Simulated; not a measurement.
# Charge state 0 of Al_i (6-fold void) in AlH3 (Fd-3m), part 2 of 2

Wanted: the geometry of Al_i (6-fold void) at charge 0 in AlH3 (Fd-3m), and the states that it brings. We take a cell of 64 host atoms with 1 Al put in.

Plane-wave PAW DFT, PBEsol; relaxation and single points of a defect supercell.

So far: The starting structure; Relaxation, PBEsol.

### Step 3. Levels and charges at this geometry

Level of this step: plane-wave PAW DFT, PBEsol; single point of a neutral defect supercell on the structure relaxed with PBEsol.

The relaxed structure is kept and the sampling changed to a 2×2×2 shifted mesh. This run also reports how far each state near the gap is spread, and the spin density at the nuclei.

The sampling is now a 2×2×2 shifted mesh.

File q0_M1.point/input.yaml:

```yaml
crystal:
  checkpoint: "../q0_M1.relax.run"
  host: checkpoint
basis:
  ecutwfc: 420
  xc_grid: 2
hamiltonian:
  xc: pbesol
kpoints:
  mp_grid: { grid: [2, 2, 2], shift: [0.5, 0.5, 0.5] }
magnetization:
  spin_polarized: true
  initial_magnetization: 1
  spin_locking: { lock_magnetization: hard }
scf:
  occupations: { method: fermi_dirac, width: 0.01 }
  max_iter: 80
output:
  forces: true
  eigenvalues: true
  charged_corrections:
    epsilon: 3.61
    static_epsilon: 7.73
    defect_position: [0.25, 0.25, 0.25]
  eigenstates: { localisation: true }
  populations: true
  efg: {}
checkpoint:
  read: "../q0_M1.relax.run"
  write: "../q0_M1.point.run"
  compress: false
  write_wavefunctions: false
  write_every: 100000
```

The run is started by

```bash
> dft run input.yaml --threads 4 --pin off --max-ram 7536MiB --backend cpu --events-out ev --progress --plain --runs-dir out
```

Numbers of over 12 decimals in the logs are rounded to 6 here.

The log of the run:

```text
[...]
crystal.checkpoint: the structure is that of <dir>, a `relax` run, at its step 14: its result, under pbesol at a charge of 0 e; 65 atoms read, 0 with a starting moment; crystal.structure_sha256 for this input is
[...]
Crystal: 65 atoms, lattice volume = 734.122 Å³
Basis set: ecut = 420 eV, 14363 PW (Γ), exchange–correlation on 128×128×128 points (8 copies of the dense FFT grid, shifted against one another)
Bands: 115, of which v1, the nominal top of the filled ones, is band 50 counted from 1 (49 counted from 0)
Symmetry: 1 space group operations
[...]
k-points: 4 of 8 (time reversal used)
[...]
Starting moments: Σ|m| = 1 μB on 65 of 65 sites; this step starts from the density that it was given
[...]
SCF iter   7: F=-9665.040952 eV  HF=-9665.040952 eV  |F-HF|=2.07e-9  |Δ(HF+E_count)|=   4.65e-8  Δρ=2.82e-7 (↑2.82e-7 ↓2.17e-7)  dr2=4.36e-9  dr2_m=9.20e-11  M=1.000 μB ∫|m|=1.043 μB  ethr=5.36e-11  ⟨swp⟩=3.8  Hψ=1872  notcnv=0
SCF 1 converged in 7 iterations: F = -9665.040952 eV  dr2 = 4.36e-9
[...]
SCF converged after 7 iterations
Stability checked in part: among states of this total moment the steps that led to this state did not find it unstable. No probe was made; neither looks for a lower state of another moment (fixed_total_moment; see scf.lower_state_search)
Magnetization: 1.0000 μB (50.0000 up, 49.0000 down)
Absolute magnetization: 1.0479 μB (∫|ρ↑−ρ↓|, with the PAW one-centre terms)
[...]
Per-site moments (μB) at R_I (Å): [(0.00112879, 0.704618), (0.00111687, 0.704567), (0.000295184, 0.706493), [... 62 left out ...]
Free energy (F): -9665.040952 eV
[...]
Internal energy: -9665.040952 eV  (E = F + TS)
E sigma→0 (E₀):  -9665.040952 eV
Fermi energy:    3.003181 (↑ 3.038617, ↓ 2.026776) eV
[...]
--- Forces (eV/Å), atoms counted from 1 ---
  atom   1  Al     0.01350510    -0.02457671     0.02485542
  atom   2  Al     0.01164822     0.02783092    -0.02239143
  [... 14 atoms left out ...]
  atom  17  H     -0.01177132    -0.01514275    -0.00620855
  [... 7 atoms left out ...]
  atom  25  H     -0.01343619    -0.00939556    -0.01358071
  [... 7 atoms left out ...]
  atom  33  H     -0.00355218    -0.01604743    -0.01068434
  [... 7 atoms left out ...]
  atom  41  H      0.00981908     0.01040556     0.01046017
  [... 3 atoms left out ...]
  atom  45  H     -0.02134107    -0.02078993     0.02038997
  [... 4 atoms left out ...]
  atom  50  H      0.00907964     0.01151105     0.00802978
  [... 3 atoms left out ...]
  atom  54  H     -0.01907761     0.01799056    -0.01940620
  [... 4 atoms left out ...]
  atom  59  H      0.01045450     0.00934504     0.01071880
  [... 3 atoms left out ...]
  atom  63  H      0.02000721    -0.02126549    -0.02210630
  [... 1 atom left out ...]
  atom  65  Al     0.00725571     0.01778622     0.01070558
  max |Σ_I F_I| component: 2.19e-5 eV/Å
--- PAW observables at the nuclei: V_zz in 10²¹ V/m², potentials from the cell's mean, atoms counted from 1 ---
  [... 32 lines on atoms farther from the defect left out ...]
  atom  17  H  V_zz =    +1.055154   η = 0.2209   by run symmetry: allowed
            electrostatic potential = -36.125993 V   contact ρ = 2.901964 e/Å³   contact ρ_s (e/Å³): all electrons -0.002236, valence -0.002272
  [... 14 lines on atoms farther from the defect left out ...]
  atom  25  H  V_zz =    +1.066282   η = 0.2141   by run symmetry: allowed
[...]
atom  33  H  V_zz =    +1.048368   η = 0.2257   by run symmetry: allowed
[...]
atom  41  H  V_zz =    +1.072933   η = 0.2933   by run symmetry: allowed
[...]
atom  45  H  V_zz =    +1.216898   η = 0.1698   by run symmetry: allowed
[...]
atom  50  H  V_zz =    +1.068083   η = 0.2989   by run symmetry: allowed
[...]
atom  54  H  V_zz =    +1.218765   η = 0.1691   by run symmetry: allowed
[...]
atom  59  H  V_zz =    +1.076218   η = 0.2895   by run symmetry: allowed
[...]
atom  63  H  V_zz =    +1.217339   η = 0.1698   by run symmetry: allowed
[...]
atom  65  Al V_zz =    -4.531746   η = 0.0019   by run symmetry: allowed
[...]
--- Band table (eV; the first three rows and the last of 8) ---
[...]
[... further k-points left out ...]
--- Löwdin populations: 65 sites ---
  site symbol       q [e]    m [muB]
     0     Al      2.3180     0.0120
     1     Al      2.3174     0.0120
  [... 14 atoms left out ...]
    16      H      1.1837    -0.0004
  [... 7 atoms left out ...]
    24      H      1.1842    -0.0003
  [... 7 atoms left out ...]
    32      H      1.1833    -0.0004
  [... 7 atoms left out ...]
    40      H      1.1922     0.0000
  [... 3 atoms left out ...]
    44      H      1.1924     0.0006
  [... 4 atoms left out ...]
    49      H      1.1921    -0.0000
  [... 3 atoms left out ...]
    53      H      1.1927     0.0006
  [... 4 atoms left out ...]
    58      H      1.1923     0.0001
  [... 3 atoms left out ...]
    62      H      1.1923     0.0005
  [... 1 atom left out ...]
    64     Al      3.0545     0.7206
  spilling = 0.014079 (of n_electrons = 99.000000)
```

The job ended after 47 s (4 threads of Arm Neoverse V1, shared host; peak memory 2.1 GiB; 3 min of CPU time).

Under PBEsol at a 2×2×2 shifted mesh the largest force component on this structure is 0.04 eV/Å.

States next to the filling edge at the first k-point, on the run's own zero (eigenstates.tsv). The participation number counts the atoms that a state is spread over, of 65; bands count from 0.

| spin | band | energy (eV) | occupation | participation | largest share on | share |
| --- | --- | --- | --- | --- | --- | --- |
| down | 43 | -1.055 | 1.00 | 39.6 | Al65 | 0.05 |
| down | 44 | -0.868 | 1.00 | 36.0 | H56 | 0.07 |
| down | 45 | -0.868 | 1.00 | 36.0 | H64 | 0.06 |
| down | 46 | -0.423 | 1.00 | 38.7 | H32 | 0.04 |
| down | 47 | -0.422 | 1.00 | 38.7 | H40 | 0.03 |
| down | 48 | 0.773 | 1.00 | 5.3 | Al65 | 0.42 |
| down | 49 | 3.340 | 0.00 | 24.0 | Al65 | 0.17 |
| down | 50 | 3.362 | 0.00 | 49.7 | Al15 | 0.04 |
| down | 51 | 3.362 | 0.00 | 49.2 | Al14 | 0.05 |
| down | 52 | 3.677 | 0.00 | 33.2 | Al65 | 0.12 |
| down | 53 | 3.681 | 0.00 | 34.5 | Al1 | 0.05 |
| up | 44 | -0.877 | 1.00 | 35.9 | H56 | 0.07 |
| up | 45 | -0.876 | 1.00 | 35.9 | H64 | 0.06 |
| up | 46 | -0.431 | 1.00 | 38.6 | H32 | 0.04 |
| up | 47 | -0.431 | 1.00 | 38.6 | H40 | 0.03 |
| up | 48 | 0.471 | 1.00 | 5.9 | Al65 | 0.39 |
| up | 49 | 2.754 | 1.00 | 7.1 | Al65 | 0.35 |
| up | 50 | 3.328 | 0.00 | 49.3 | Al15 | 0.04 |
| up | 51 | 3.329 | 0.00 | 49.3 | Al14 | 0.05 |
| up | 52 | 3.568 | 0.00 | 44.1 | Al16 | 0.06 |
| up | 53 | 3.653 | 0.00 | 34.5 | Al2 | 0.05 |
| up | 54 | 3.672 | 0.00 | 47.5 | Al6 | 0.05 |

Under PBEsol at the first k-point of a 2×2×2 shifted mesh, the highest filled state is spin up, spread over 7 of 65 atoms, and the lowest empty one, 0.57 eV above it, is spin up, spread over 49 of 65 atoms.

Löwdin populations of the atoms near the centre, and their excess over far atoms of the same element, which can also hold differences between inequivalent host sites (the log counts sites from 0):

| atom | distance from the centre (Å) | electrons | excess |
| --- | --- | --- | --- |
| Al65 | 1.48 | 3.055 | 0.744 |
| H59 | 2.74 | 1.192 | -0.008 |
| H45 | 2.74 | 1.192 | -0.008 |
| H41 | 2.75 | 1.192 | -0.008 |
| H50 | 2.75 | 1.192 | -0.008 |
| H54 | 2.75 | 1.193 | -0.007 |
| H63 | 2.75 | 1.192 | -0.008 |
| H33 | 3.12 | 1.183 | -0.017 |

The largest moments in the atoms' spheres: Al65 0.08, H33 0.00, H17 0.00, H25 0.00, Al15 0.00, Al13 0.00 μB.

Isotropic hyperfine couplings from the contact spin densities (Fermi contact term with core polarisation, no dipolar part), the largest:

| atom | isotope | distance from the centre (Å) | contact spin density (e/Å³) | A (MHz) |
| --- | --- | --- | --- | --- |
| Al15 | 27Al | 3.78 | 0.505 | 87.2 |
| Al13 | 27Al | 3.77 | 0.500 | 86.3 |
| Al14 | 27Al | 3.77 | 0.490 | 84.6 |
| Al65 | 27Al | 1.48 | -0.189 | -32.6 |
| Al16 | 27Al | 5.87 | 0.131 | 22.7 |
| Al7 | 27Al | 3.76 | 0.0942 | 16.3 |
| Al5 | 27Al | 3.77 | 0.0930 | 16.1 |
| Al11 | 27Al | 3.76 | 0.0916 | 15.8 |
| Al1 | 27Al | 3.76 | 0.0891 | 15.4 |
| Al10 | 27Al | 3.77 | 0.0886 | 15.3 |

### Step 4. Results

| Quantity | Value |
| --- | --- |
| charge | 0 |
| total moment | 1.00 μB, locked in the input |
| energy gained in the first finished relaxation of this state as set up | 0.79 eV, from the start as set up |
| largest displacement from the places given at the start | 1.48 Å |
| neighbours of Al65 | H 2.26, H 2.27, H 2.27, H 2.31, H 2.31, H 2.33 Å |
| highest filled state at the first k-point | spin up, spread over 7 of 65 atoms |
| lowest empty state at the first k-point | 0.57 eV above it, spin up, spread over 49 of 65 atoms |
| largest contact hyperfine coupling | 87 MHz (27Al, Al15) |

What this shows: At charge 0 the cell relaxes by 0.79 eV from its start (a figure that depends in part on that start) in its first finished relaxation; after the last one (PBEsol) atoms stand up to 1.48 Å from the places given at the start; at the first k-point the highest filled state is spread over 7 of 65 atoms and the lowest empty one lies 0.57 eV above it. The energy fell by 0.789 eV from the randomly displaced start; against the sites as typed, Al65 ends farthest off, by 1.48 Å. Al65 ends 1.48 Å from where it was put, so the defect's name tells the start alone. Limits: PBEsol makes the gap too small and tends to spread out bound carriers.

[Logs are printed without paths, hosts, clocks, repeated set-up lines and the standing remarks that a program may print on its own settings, such as how far it seeks lower states.]

[Hosts, paths, dates, database ids (printed as entryN), source tags and the programs' standing remarks are cut or masked in the printed files.]

[A defect's name tells the site on which it was built; relaxed atoms can leave that site.]

[For some hosts the program warned that the k-mesh of the response run may be too coarse for force constants and the static dielectric constant; such warnings are not shown here.]
